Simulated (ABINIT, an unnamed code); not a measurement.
# Internal strain and the piezoelectric constant e₁₄ of cubic silicon carbide

Cubic silicon carbide can be grown as a film on silicon and makes stiff small resonators. I want to know whether such a resonator could be driven through the carbide's own piezoelectricity, without a second, piezoelectric layer. The hexagonal forms are measured more often, so for the zinc-blende form I start from a response calculation and check its piezoelectric constant by hand.

| quantity | symbol | value | unit | origin |
| --- | --- | --- | --- | --- |
| cubic lattice constant | $a$ | 4.326 | Å | computed [1] |
| elastic constant C₁₁ | $C_{11}$ | 403.4 | GPa | computed [1] |
| elastic constant C₁₂ | $C_{12}$ | 140.7 | GPa | computed [1] |
| C₄₄ with relaxed ions, at zero field | $C_{44}$ | 254.5 | GPa | computed [1] |
| C₄₄ with clamped ions | $C_{44}^0$ | 284.6 | GPa | computed [1] |
| transverse optical frequency | $\tilde\nu_T$ | 798.0 | cm⁻¹ | computed [1] |
| electronic dielectric constant | $\varepsilon_\infty$ | 6.870 | – | computed [1] |
| static dielectric constant at fixed strain | $\varepsilon_s$ | 10.23 | – | computed [1] |
| clamped-ion piezoelectric constant, in the axes of the run | $e_{14}^0$ | 0.9051 | C/m² | computed [1] |
| mass of Si | $M_1$ | 28.085 | u | tabulated atomic mass (natural abundance) |
| mass of C | $M_2$ | 12.011 | u | tabulated atomic mass (natural abundance) |
| sign of the ionic part in these axes (set by which sublattice sits at a/4 (1,1,1) and by the sign of its Born charge) | $s$ | −1 | – | computed [1] |

[1] Computed: ABINIT 10.8.3, DFT LDA, scalar-relativistic, plane waves, PseudoDojo norm-conserving pseudopotentials.

Constants: $u$ = 1.6605×10⁻²⁷ kg; $c$ = 2.9979×10⁸ m/s; $e$ = 1.6022×10⁻¹⁹ C; $\varepsilon_0$ = 8.8542×10⁻¹² F/m.

The runs behind the computed values (settings):

| task | program | k mesh | cutoff | occupations | volume an atom (Å³) |
| --- | --- | --- | --- | --- | --- |
| zone-centre analysis | ABINIT | 8×8×8 | 48 Ha | fixed | 10.118 |

Starting structures of one or more of these runs came from the Crystallography Open Database.

## What a shear does to the two sublattices

An engineering shear $\varepsilon_4$ stretches or shortens each bond unless one sublattice shifts along $x$ against the other. I write the size of the shift as $u=\zeta a\varepsilon_4/4$, where $\zeta=1$ would keep all bond lengths equal and $\zeta=0$ means no shift beyond the uniform strain. For small strains I keep only quadratic terms in the energy of a cell:

$$E=\tfrac12\Omega C_{44}^0\varepsilon_4^2-\Lambda u\varepsilon_4+\tfrac12\Phi u^2,\qquad \Phi=\mu\omega_T^2 .$$

Here $\mu$ is the reduced mass. The transverse frequency is the right one because it belongs to zero macroscopic field, as does $C_{44}$. Minimising over $u$ gives $\Lambda=\Phi\zeta a/4$ and

$$C_{44}=C_{44}^0-\frac{\Phi}{\Omega}\left(\frac{\zeta a}{4}\right)^2 .$$

The softening of the shear constant therefore measures $\zeta$. First come the cell volume and the force constant:

$$\Omega=\frac{a^3}{4}=\frac{(4.326\ \text{Å})^3}{4}=20.24\ \text{Å}^3$$

$$\omega_T=2\pi c\tilde\nu_T=2\pi(2.9979\times10^{8})(100\times798.0)=1.503\times10^{14}\ \text{s}^{-1}$$

$$\Phi=\frac{28.085\times12.011}{28.085+12.011}\,(1.6605\times10^{-27})(2.259\times10^{28})=315.6\ \text{N/m}$$

The factor 100 turns cm⁻¹ into m⁻¹. Then

$$\zeta=\frac4a\sqrt{\frac{(C_{44}^0-C_{44})\Omega}{\Phi}}
=\frac{4}{4.326\times10^{-10}}\sqrt{\frac{(30.10\times10^{9})(20.24\times10^{-30})}{315.6}}=0.406 .$$

## A second opinion from Keating's model

Keating's model has only a bond-stretching constant $\alpha$ and a bond-bending constant $\beta$. With $r$ the bond length, its energy is $3\alpha/(8r^2)$ times the squared changes of $\mathbf r_i\cdot\mathbf r_i$, summed over bonds, plus $3\beta/(8r^2)$ times those of $\mathbf r_i\cdot\mathbf r_j$, summed over bond pairs at each atom. For the shear this becomes, per cell,

$$E=2\alpha\left(u-\frac{a\varepsilon_4}{4}\right)^2+2\beta\left(u+\frac{a\varepsilon_4}{4}\right)^2,$$

so $\zeta_K=(\alpha-\beta)/(\alpha+\beta)$. Normal strains give $C_{11}=(\alpha+3\beta)/a$ and $C_{12}=(\alpha-\beta)/a$, hence

$$\zeta_K=\frac{2C_{12}}{C_{11}+C_{12}}=\frac{2\times140.7}{403.4+140.7}=0.517 .$$

The same energy lets me test the model. It requires $C_{44}^0=(C_{11}+C_{12})/2$, about 270 GPa, which is near the computed 284.6 GPa. It also requires the fractional softening to be $\zeta_K^2$, about a quarter, whereas the computed constants give about a tenth. The model thus handles the clamped shear well and exaggerates the relaxation. It has no Coulomb forces between the charged sublattices and no longer-ranged forces; that these omissions cause the excess is my conjecture.

## The charge carried by the shift

In a static field the sublattices separate by $|Z^*|eE_{\rm field}/\Phi$. The resulting polarisation gives $\varepsilon_s-\varepsilon_\infty=Z^{*2}e^2/(\varepsilon_0\Phi\Omega)$, and so

$$|Z^*|=\frac{\sqrt{(10.23-6.870)(8.8542\times10^{-12})(315.6)(20.24\times10^{-30})}}{1.6022\times10^{-19}}=2.72 .$$

The strain-induced shift carries the same charge. With $\Omega=a^3/4$,

$$e_{14}=e_{14}^0+s\frac{|Z^*|e\zeta}{a^2},$$

$$e_{14}=0.9051-\frac{2.72(1.6022\times10^{-19})(0.406)}{(4.326\times10^{-10})^2}=-0.0404\ \text{C/m}^2 .$$

A quarter-turn of the axes about $z$ reverses both parts together, so the sign of the sum needs stated axes, but the opposition of the two parts does not. With Keating's value instead,

$$e_{14}^K=0.9051-\frac{2.72(1.6022\times10^{-19})(0.517)}{(4.326\times10^{-10})^2}=-0.299\ \text{C/m}^2 .$$

## Strain coefficient and coupling

I continue with the first value. At zero field,

$$d_{14}=\frac{e_{14}}{C_{44}}=\frac{-0.0404}{254.5\times10^{9}}\ \text{m/V}=-0.159\ \text{pm/V}.$$

For a shear wave along [110] polarised along [001], the polarisation along the wave is $e_{14}$ times the shear, and

$$K^2=\frac{e_{14}^2}{\varepsilon_0\varepsilon_sC_{44}}
=\frac{(-0.0404)^2}{(8.8542\times10^{-12})(10.23)(254.5\times10^{9})}=7.1\times10^{-5}=0.0071\,\% .$$

| quantity | estimate | reference | unit | estimate less reference |
| --- | --- | --- | --- | --- |
| e₁₄ with ζ from the shear constants, against the relaxed-ion tensor of the full response calculation | −0.0404 | −0.0423 (a) | C/m² | +0.0019 |
| e₁₄ with Keating's ζ, against the same | −0.299 | −0.0423 (a) | C/m² | −0.257 |
| Keating's ζ, against the value from the shear constants | 0.517 | 0.406 (a) | – | +0.111 (+27 %) |

(a) Full calculation, as in [1].

## How much to believe

The first estimate agrees with the full response tensor to within rounding: small roundings of the inputs, of $|Z^*|$ and of $\zeta$ add up to the difference, which all but vanishes with unrounded values. This agreement tests my algebra and signs, not the material. Putting the expressions for $\zeta$ and $|Z^*|$ into the ionic part shows why:

$$\frac{|Z^*|e\zeta}{a^2}=\sqrt{\varepsilon_0(\varepsilon_s-\varepsilon_\infty)(C_{44}^0-C_{44})} .$$

The force constant and the cell size have dropped out. The ionic part is fixed by two differences taken from the same response calculation as the reference.

Keating's $\zeta$ is too large by about a quarter, which sounds tolerable for a two-constant model. Here it makes $e_{14}$ about seven times too large, because the ionic part nearly cancels the clamped-ion part. One per cent in the ionic part moves $e_{14}$ by about 0.01 C/m², a quarter of its value.

The same leverage acts on the LDA itself. Errors of a few per cent in either part are ordinary for this level of theory, so I would not trust the computed sign of the sum for real crystals, and would trust its size only to the extent that it is probably below about 0.1 C/m². Since $K^2$ goes as $e_{14}^2$, even that upper figure gives only a few hundredths of a per cent. My answer for the resonator is therefore that the film's own piezoelectricity is too weak to be a useful drive, and another means of actuation is needed.

The linear formula also has a limit in strain. Second-order piezoelectric terms matter at strains of a few per cent in general; with the linear term so nearly cancelled, I expect them to show earlier here.

## A neighbouring quantity

The same energy gives the sublattice shift under a known stress along [111], which could be followed through changes in X-ray reflection intensities. That would test $\zeta$ directly, without the Born charge and without the cancellation, and could decide between the response value and Keating's.

Measured cost of this study's runs, whether or not they are used above (LDA, SiC, 2 atoms), on shared hosts:

| program | run | k-mesh | cutoff | hardware | runs | wall time |
| --- | --- | --- | --- | --- | --- | --- |
| unnamed code | elastic constants | 12×12×12 | 1306.1 eV | 4 threads of AMD EPYC (Zen 3) | 1 | 2 min |

Each time is that of one step. Some steps read the files of earlier runs, which need not all be listed here.
